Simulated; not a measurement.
# AgCl (Fm-3m): the gap up the ladder of methods, part 2 of 2

Aim: the gap of AgCl (Fm-3m) at several levels of theory on one structure, with the time that each takes.

Density functionals, hybrids and G0W0, plane waves, PAW. Known limits of the many-body steps: finite bands, screening cutoff and k mesh; no spin-orbit coupling in G0W0; d shells not analysed.

So far. Step 6 (HSE06 on the 4×4×4 mesh): Over mesh and listed points the gap is 2.417 eV, from k = (0.500, 0.500, 0.500) to k = Γ. The least direct gap found is 4.551 eV, at k = (0.037, 0.037, 0.075). HSE06 against PBE: 2.417 − 0.911 = +1.506 eV. The runs also differ in mesh (8×8×8 and 4×4×4), so how much of this comes from the functional alone is not known. Step 7 (PBE0 on the 4×4×4 mesh): Over mesh and listed points the gap is 3.123 eV, from k = (0.500, 0.500, 0.500) to k = Γ.

In doubt: one-shot GW on d or f shells is unsure (steps 9, 10, 11), so the values of those runs are not to be relied on; masses and optical values from hybrid runs of this build are listed as unsure (steps 10, 11), which bears on the screening that GW takes from such a start.

### Step 8. DDH-PBE0 on the 4×4×4 mesh

The input asks for a share of exact exchange of one over the crystal's ε∞, which the program works out first.

This step: DFT, dielectric-dependent PBE0 (fraction 1/eps_inf of PBE), plane waves, PAW.

input.yaml

```yaml
crystal:
  lattice:
    - [0.0, 2.7726629968, 2.7726629968]
    - [2.7726629968, 0.0, 2.7726629968]
    - [2.7726629968, 2.7726629968, 0.0]
  atoms:
    - { symbol: Ag, position: [0.0, 0.0, 0.0] }
    - { symbol: Cl, position: [0.5, 0.5, 0.5] }
  host: atoms
kpoints:
  mp_grid: { grid: [4, 4, 4] }
  band_path:
    path:
      - [0.0, 0.0, 0.0]
      - [0.5, 0.0, 0.5]
      - [0.625, 0.25, 0.625]
      - [0.375, 0.375, 0.75]
      - [0.5, 0.5, 0.5]
      - [0.5, 0.25, 0.75]
      - [0.0375, 0.0375, 0.075]
    npoints: 1
hamiltonian:
  xc:
    exchange: pbe
    correlation: pbe
    exx: { coeff: inverse_dielectric }
scf:
  occupations: { method: fixed }
  n_extra_bands: 4
output:
  eigenvalues: true
```

The run is started by

```sh
> dft run input.yaml --threads 3 --pin off --max-ram 92160MiB --backend cuda --events-out ev --progress --plain --runs-dir out --devices 1 --max-vram 13GiB
```

Numbers of over 12 decimals in the logs are rounded to 6 here.

What it wrote:

```text
[...]
the fraction of exact exchange is that of a crystal of Ag1Cl1
GPUs: using 1 of 1 available (devices: 1).
[...]
a weight of exact exchange comes from the crystal, and the text's number only plans the run
Solving k-mesh 4×4×4 for the fraction of exact exchange
[...]
Internal energy: -8673.830375 eV  (E = F + TS)
E sigma→0 (E₀):  -8673.830375 eV
Fermi energy:    7.004694 eV
[...]
--- Band table (eV; the first three rows and the last of 8) ---
  k-point 0: bands = [... 9 lower, 4.2147, 4.7546, 4.7546, 4.7546, 9.6386, 19.5954, 19.5954, 19.5954]
  k-point 1: bands = [... 9 lower, 4.3853, 4.7734, 6.1728, 6.1728, 11.6982, 16.6436, 18.0447, 18.0447]
  k-point 2: bands = [... 9 lower, 4.5735, 4.9873, 7.0047, 7.0047, 12.8935, 15.6742, 16.4841, 16.4841]
  k-point 7: bands = [... 9 lower, 4.6947, 4.7482, 4.7482, 5.7422, 13.1047, 16.6725, 16.6725, 16.9123]
[key lines of the parts left out:]
Free energy (F): -8673.830375 eV
```

It took 17 s on 1 × NVIDIA H100 80GB HBM3 (shared by 6 runs) with 3 threads of AMD EPYC 7R13 (Zen 3), shared host; peak memory 1.1 GiB; 21 s of CPU time.

This step gave:

```
gap                     : 2.634 eV
valence top at          : L
conduction bottom at    : Γ
least direct gap        : 4.776 eV
exact-exchange fraction : 0.1961
```

Over mesh and listed points the gap is 2.634 eV, from k = (0.500, 0.500, 0.500) to k = Γ. The least direct gap found is 4.776 eV, at k = (0.037, 0.037, 0.075). DDH-PBE0 against PBE0: 2.634 − 3.123 = −0.489 eV, with the same mesh, files and cutoff, and both edges at the same k points.

### Step 9. G0W0@PBE, 6×6×6 mesh, 273 empty bands, screening to 200 eV

G0W0 replaces the xc potential by a self-energy built once from the orbitals of the start. Levels are corrected in the window of bands that the input names, at points of the mesh.

This step: G0W0 on PBE, plane waves, PAW.

input.yaml

```yaml
crystal:
  lattice:
    - [0.0, 2.7726629968, 2.7726629968]
    - [2.7726629968, 0.0, 2.7726629968]
    - [2.7726629968, 2.7726629968, 0.0]
  atoms:
    - { symbol: Ag, position: [0.0, 0.0, 0.0] }
    - { symbol: Cl, position: [0.5, 0.5, 0.5] }
kpoints:
  mp_grid: { grid: [6, 6, 6] }
hamiltonian:
  xc: pbe
scf:
  occupations: { method: fixed }
gw:
  n_empty_bands: 273
  ecut_chi: 200.0
  qp_bands: [v2, c2]
  qp_kpoints: band_edges
  screening: { model: contour_deformation }
```

What it wrote:

```text
GPUs: using 1 of 1 available (devices: 1).
[...]
GPU FFT provider: cuFFT
GPU libraries: cuBLAS 13.8.2, cuFFT 12.4.0, cuSOLVER 12.3.4
Crystal: 2 atoms, lattice volume = 42.631 Å³
Basis set: ecut = 420 eV, 869 PW (Γ)
Bands: 17, of which v1, the nominal top of the filled ones, is band 13 counted from 1 (12 counted from 0)
Symmetry: 48 space group operations
[...]
k-points: 16 of 216
[...]
1    15     16.9456    -6.8441    -4.7472   -11.9394  0.7818    17.2954    17.2937  root
[...]
12    12      6.1547   -35.4778     5.5332   -28.7091  0.7331     4.8759     4.9192  root
    12    13      6.2396   -35.5673     5.6268   -28.7568  0.7234     5.0100     5.0559  root
    12    14     10.4893    -7.6519    -4.4480   -12.4782  0.8084    10.8691    10.8676  root
    12    15     16.0766    -9.0092    -4.0475   -13.4017  0.7974    16.4234    16.4217  root
[key lines of the parts left out:]
SCF converged after 6 iterations
Free energy (F): -8670.890463 eV
Fermi energy:    8.112652 eV
```

Elapsed: 30 s, on 1 × NVIDIA H100 80GB HBM3 (shared by 6 runs) with 3 threads; peak memory 1.4 GiB; 34 s of CPU time.

Numbers from this step:

```
bands summed                                    : 286
RPA ε∞ on this mesh (eigenvalues)               : 4.950, 4.950, 4.950
plane waves in the screening matrix             : 283
G0W0 gap over the corrected points              : 2.086 eV
k of the valence top                            : 0, 0, -0.5
k of the conduction bottom                      : 0, 0, 0
starting gap on the mesh                        : 0.9111 eV
Z at the valence top                            : 0.7592
Z at the conduction bottom                      : 0.8111
least direct G0W0 gap over the corrected points : 4.421 eV
```

Over 9 of 16 irreducible mesh points the G0W0 gap is 2.086 eV, from k = (0.000, 0.000, -0.500) to k = Γ. The PBE gap of this run on the mesh is 0.911 eV. The two states that bound the G0W0 gap lie that far apart at the start, so the correction of the gap is 2.086 − 0.911 = +1.175 eV.

### Step 10. G0W0@HSE06, 6×6×6 mesh, 127 empty bands, screening to 120 eV

This step: G0W0 on HSE06, plane waves, PAW.

input.yaml, as its differences from that of step 9:

```diff
@@ -11,3 +11,3 @@
 hamiltonian:
-  xc: pbe
+  xc: hse06
 scf:
@@ -15,4 +15,4 @@
 gw:
-  n_empty_bands: 273
-  ecut_chi: 200.0
+  n_empty_bands: 127
+  ecut_chi: 120
   qp_bands: [v2, c2]
```

What it wrote:

```text
GPUs: using 1 of 1 available (devices: 1).
[...]
GPU FFT provider: cuFFT
GPU libraries: cuBLAS 13.8.2, cuFFT 12.4.0, cuSOLVER 12.3.4
Crystal: 2 atoms, lattice volume = 42.631 Å³
Basis set: ecut = 420 eV, 869 PW (Γ)
Bands: 17, of which v1, the nominal top of the filled ones, is band 13 counted from 1 (12 counted from 0)
Symmetry: 48 space group operations
[...]
k-points: 16 of 216
[...]
1    14     10.6191    -8.5856    -3.7964   -12.6140  0.8363    10.8514    10.8510  root
     1    15     17.5011    -6.4583    -4.2605   -10.9831  0.8195    17.7661    17.7654  root
[...]
12    12      4.7009   -35.5898     4.8251   -30.4732  0.7815     4.4083     4.4094  root
    12    13      4.7717   -35.7956     4.9288   -30.6235  0.7756     4.5276     4.5284  root
    12    14     11.1017    -7.2946    -4.1426   -11.7393  0.8408    11.4045    11.4038  root
    12    15     16.4506    -8.3589    -3.7099   -12.4135  0.8326    16.7966    16.7954  root
[key lines of the parts left out:]
Free energy (F): -8675.058453 eV
Fermi energy:    7.080083 eV
```

Wall time 45 s (1 × NVIDIA H100 80GB HBM3 (shared by 6 runs) with 3 threads); peak memory 1.4 GiB; 47 s of CPU time.

This step gave:

* bands summed: 140
* RPA ε∞ on this mesh (eigenvalues): 3.726, 3.726, 3.726
* plane waves in the screening matrix: 137
* G0W0 gap over the corrected points: 2.810 eV
* k of the valence top: 0, 0, -0.5
* k of the conduction bottom: 0, 0, 0
* starting gap on the mesh: 2.411 eV
* Z at the valence top: 0.8007
* Z at the conduction bottom: 0.8432
* least direct G0W0 gap over the corrected points: 5.199 eV

Over 9 of 16 irreducible mesh points the G0W0 gap is 2.810 eV, from k = (0.000, 0.000, -0.500) to k = Γ. The HSE06 gap of this run on the mesh is 2.411 eV. The two states that bound the G0W0 gap lie that far apart at the start, so the correction of the gap is 2.810 − 2.411 = +0.399 eV. G0W0@HSE06 against G0W0@PBE with 140 bands (a further run, in the table below): 2.810 − 2.043 = +0.767 eV, with the same mesh, files and cutoffs, and both edges at the same k points.

### Step 11. G0W0@PBE0, 6×6×6 mesh, 127 empty bands, screening to 120 eV

This step: G0W0 on PBE0, plane waves, PAW.

input.yaml, as its differences from that of step 10:

```diff
@@ -11,3 +11,3 @@
 hamiltonian:
-  xc: hse06
+  xc: pbe0
 scf:
```

What it wrote:

```text
GPUs: using 1 of 1 available (devices: 1).
[...]
GPU FFT provider: cuFFT
GPU libraries: cuBLAS 13.8.2, cuFFT 12.4.0, cuSOLVER 12.3.4
Crystal: 2 atoms, lattice volume = 42.631 Å³
Basis set: ecut = 420 eV, 869 PW (Γ)
Bands: 17, of which v1, the nominal top of the filled ones, is band 13 counted from 1 (12 counted from 0)
Symmetry: 48 space group operations
[...]
k-points: 16 of 216
[...]
1    14     10.9458    -8.5587    -3.7138   -12.2660  0.8463    10.9393    10.9393  root
     1    15     17.8593    -6.4448    -4.1247   -10.6049  0.8312    17.8947    17.8947  root
[...]
12    12      4.2857   -35.5775     4.6491   -30.8605  0.7954     4.2178     4.2178  root
    12    13      4.3537   -35.7933     4.7523   -31.0187  0.7905     4.3313     4.3313  root
    12    14     11.4517    -7.2828    -4.0482   -11.3799  0.8504    11.5006    11.5006  root
    12    15     16.8006    -8.3550    -3.5941   -12.0527  0.8439    16.9043    16.9042  root
[key lines of the parts left out:]
Free energy (F): -8674.665824 eV
Fermi energy:    6.693608 eV
```

It took 28 s on 1 × NVIDIA H100 80GB HBM3 (shared by 6 runs) with 3 threads; peak memory 1.3 GiB.

Numbers from this step:

| Item | Value |
| --- | --- |
| bands summed | 140 |
| RPA ε∞ on this mesh (eigenvalues) | 3.503, 3.503, 3.503 |
| plane waves in the screening matrix | 137 |
| G0W0 gap over the corrected points | 3.032 eV |
| k of the valence top | 0, 0, -0.5 |
| k of the conduction bottom | 0, 0, 0 |
| starting gap on the mesh | 3.106 eV |
| Z at the valence top | 0.8124 |
| Z at the conduction bottom | 0.8526 |
| least direct G0W0 gap over the corrected points | 5.425 eV |

Over 9 of 16 irreducible mesh points the G0W0 gap is 3.032 eV, from k = (0.000, 0.000, -0.500) to k = Γ. The PBE0 gap of this run on the mesh is 3.106 eV. The two states that bound the G0W0 gap lie that far apart at the start, so the correction of the gap is 3.032 − 3.106 = −0.074 eV. G0W0@PBE0 against G0W0@HSE06 with 140 bands: 3.032 − 2.810 = +0.222 eV, with the same mesh, files and cutoffs, and both edges at the same k points.

### Step 12. All levels together

Each gap is the least one over the points named; times are wall times on shared hosts, not benchmarks. A G0W0 time includes the run's own self-consistent start. Runs with listed points see these and the mesh alone, so an edge that moves elsewhere is missed. Rows marked * are further runs, not shown as steps, whose inputs differ from the G0W0 step on the same start in the columns given; solver thresholds can differ too. Symmetry makes (0.500, 0.500, 0.500) and (0.000, 0.000, -0.500) one point.

| level | mesh | files, cutoff | bands summed, screening | points | gap (eV) | valence top | conduction bottom | least direct gap (eV) | time |
| --- | --- | --- | --- | --- | --- | --- | --- | --- | --- |
| LDA | 8×8×8 | soft_2 PAW, 420 eV | - | mesh and listed points | 0.614 | (0.500, 0.500, 0.500) | Γ | 2.745 | 4.8 s |
| PBE | 8×8×8 | soft_2 PAW, 420 eV | - | mesh and path | 0.911 | (0.500, 0.500, 0.500) | Γ | 3.007 | 10 s |
| PBE+SOC | 8×8×8 | soft_2 PAW, 420 eV | - | mesh and listed points | 0.870 | (0.500, 0.500, 0.500) | Γ | 2.958 | 5.8 s |
| r2SCAN | 8×8×8 | soft_2 PAW, 500 eV | - | mesh and listed points | 1.475 | (0.500, 0.500, 0.500) | Γ | 3.592 | 9.7 s |
| HSE06 | 4×4×4 | soft_2 PAW, 420 eV | - | mesh and listed points | 2.417 | (0.500, 0.500, 0.500) | Γ | 4.551 | 12 s |
| PBE0 | 4×4×4 | soft_2 PAW, 420 eV | - | mesh and listed points | 3.123 | (0.500, 0.500, 0.500) | Γ | 5.267 | 9.4 s |
| DDH-PBE0 | 4×4×4 | soft_2 PAW, 420 eV | - | mesh and listed points | 2.634 | (0.500, 0.500, 0.500) | Γ | 4.776 | 17 s |
| G0W0@PBE* | 6×6×6 | soft_2 PAW, 420 eV | 57, 60 eV | 9 of 16 irreducible mesh points | 1.943 | (0.000, 0.000, -0.500) | Γ | 4.275 | 14 s |
| G0W0@PBE* | 6×6×6 | soft_2 PAW, 420 eV | 140, 120 eV | 9 of 16 irreducible mesh points | 2.043 | (0.000, 0.000, -0.500) | Γ | 4.349 | 14 s |
| G0W0@PBE | 6×6×6 | soft_2 PAW, 420 eV | 286, 200 eV | 9 of 16 irreducible mesh points | 2.086 | (0.000, 0.000, -0.500) | Γ | 4.421 | 30 s |
| G0W0@PBE* | 4×4×4 | soft_2 PAW, 420 eV | 140, 120 eV | 6 of 8 irreducible mesh points | 2.044 | (0.000, 0.000, -0.500) | Γ | 4.352 | 12 s |
| G0W0@HSE06 | 6×6×6 | soft_2 PAW, 420 eV | 140, 120 eV | 9 of 16 irreducible mesh points | 2.810 | (0.000, 0.000, -0.500) | Γ | 5.199 | 45 s |
| G0W0@PBE0 | 6×6×6 | soft_2 PAW, 420 eV | 140, 120 eV | 9 of 16 irreducible mesh points | 3.032 | (0.000, 0.000, -0.500) | Γ | 5.425 | 28 s |

### Step 13. Outcome

```
LDA, over mesh and listed points                                  : 0.614 eV
PBE, over mesh and path                                           : 0.911 eV
PBE+SOC, over mesh and listed points                              : 0.870 eV
r2SCAN, over mesh and listed points                               : 1.475 eV
HSE06, over mesh and listed points                                : 2.417 eV
PBE0, over mesh and listed points                                 : 3.123 eV
DDH-PBE0, over mesh and listed points                             : 2.634 eV
G0W0@PBE (286 bands, 6×6×6), over 9 of 16 irreducible mesh points : 2.086 eV
G0W0@HSE06, over 9 of 16 irreducible mesh points                  : 2.810 eV
G0W0@PBE0, over 9 of 16 irreducible mesh points                   : 3.032 eV
known limits                                                      : finite bands, screening cutoff and k mesh; no spin-orbit coupling in G0W0; d shells not analysed
```

In words: The rows run from 0.614 eV (LDA) to 3.123 eV (PBE0). They differ in mesh, plane-wave cutoff, bands and screening cutoff of G0W0 and the points over which the gap was sought as well as in level, so only pairs that share these are like for like. PBE against LDA: 0.911 − 0.614 = +0.297 eV, with the same mesh, files and cutoff, and both edges at the same k points. PBE+SOC against PBE: 0.870 − 0.911 = −0.041 eV, with the same mesh, set of files (read in its fully relativistic form for the spin-orbit run) and cutoff, and both edges at the same k points. The spin-orbit run sees mesh and listed points alone, so its gap is an upper bound: the coupling can move an edge off these points, and the change over the zone, its sign included where it is small, is not known. PBE0 against HSE06: 3.123 − 2.417 = +0.706 eV, with the same mesh, files and cutoff, and both edges at the same k points. DDH-PBE0 against PBE0: 2.634 − 3.123 = −0.489 eV, with the same mesh, files and cutoff, and both edges at the same k points. G0W0@HSE06 against G0W0@PBE with 140 bands: 2.810 − 2.043 = +0.767 eV, with the same mesh, files and cutoffs, and both edges at the same k points. G0W0@PBE0 against G0W0@HSE06 with 140 bands: 3.032 − 2.810 = +0.222 eV, with the same mesh, files and cutoffs, and both edges at the same k points. The dielectric-dependent hybrid took 0.196 of exact exchange, against 0.25 in PBE0. G0W0@PBE (286 bands, 6×6×6) moves the gap of its own start on the mesh by 2.086 − 0.911 = +1.175 eV, between the same two levels. Both edges that PBE shows over mesh and path lie at k points where levels were corrected. Levels at other points were not corrected, so a lower G0W0 gap elsewhere in the zone is not ruled out. G0W0@HSE06 moves the gap of its own start on the mesh by 2.810 − 2.411 = +0.399 eV, between the same two levels. Both edges that HSE06 shows over mesh and listed points lie at k points where levels were corrected. Levels at other points were not corrected, so a lower G0W0 gap elsewhere in the zone is not ruled out. G0W0@PBE0 moves the gap of its own start on the mesh by 3.032 − 3.106 = −0.074 eV, between the same two levels. Both edges that PBE0 shows over mesh and listed points lie at k points where levels were corrected. Levels at other points were not corrected, so a lower G0W0 gap elsewhere in the zone is not ruled out. What spin-orbit coupling does to the G0W0 levels was not computed, so no sum with the G0W0 gap is formed. For G0W0@PBE: from 57 bands and 60 eV to 286 bands and 200 eV the gap moves by 2.086 − 1.943 = +0.143 eV (rung by rung 1.943, 2.043, 2.086 eV); bands and screening cutoff rise together, so their parts are not told apart. A line in one over the bands through the two highest rungs gives 2.086 + (2.086 − 2.043) × 140 / (286 − 140) = 2.127 eV, and through the pair below 2.043 + (2.043 − 1.943) × 57 / (140 − 57) = 2.112 eV. The two agree within 0.03 eV and the same two states bound the gap in each rung, so 2.127 eV is taken as an estimate of the limit on this mesh. The other G0W0 rows are shown at one basis each (140 bands), so their distance from the limit is not known here. With the 4×4×4 mesh in place of the 6×6×6 mesh and all else as in the G0W0@PBE row with 140 bands, the gap differs by 2.044 − 2.043 = +0.001 eV, and that of the start by 0.908 − 0.911 = −0.003 eV. The G0W0 runs are scalar-relativistic. One-shot GW is known to converge slowly in bands for compounds with shallow d shells. The cell holds Ag; the filling of the d shell and its place against the gap were not analysed here. G0W0@PBE runs of this series with other atomic data on the same mesh, not shown as steps, give 2.076 eV (hard PAW, 660 eV, 140 bands, screening to 120 eV; the table's row with the same empty bands and screening cutoff has 2.043 eV); where bands and cutoffs differ too, the part of the files is not isolated.

[Paths, hosts, dates, memory and timing lines, banners, echoed tables and standing remarks are left out of the program output.]

[Logs are printed without paths, hosts, clocks, repeated set-up lines and the standing remarks that a program may print on its own settings, such as how far it seeks lower states.]

[Runs of the session that timed out or met a known fault of the program may be left out.]

[Cells called generated may have been cut or substituted from an entry of the Crystallography Open Database or the Materials Project.]

[Hosts, paths, dates, database ids (printed as entryN), source tags and the programs' standing remarks are cut or masked in the printed files.]

[Where an RPA ε∞ is given, it is that of the G0W0 mesh and is not shown converged in it. Names of k-points follow the symmetry that the program found, which can be lower than the space group named. Band edges on a path are those of the sampled points; other points can move an edge, and change direct to indirect where valleys lie close.]

[Hybrid gaps are those of their k-mesh and are not shown converged in it.]
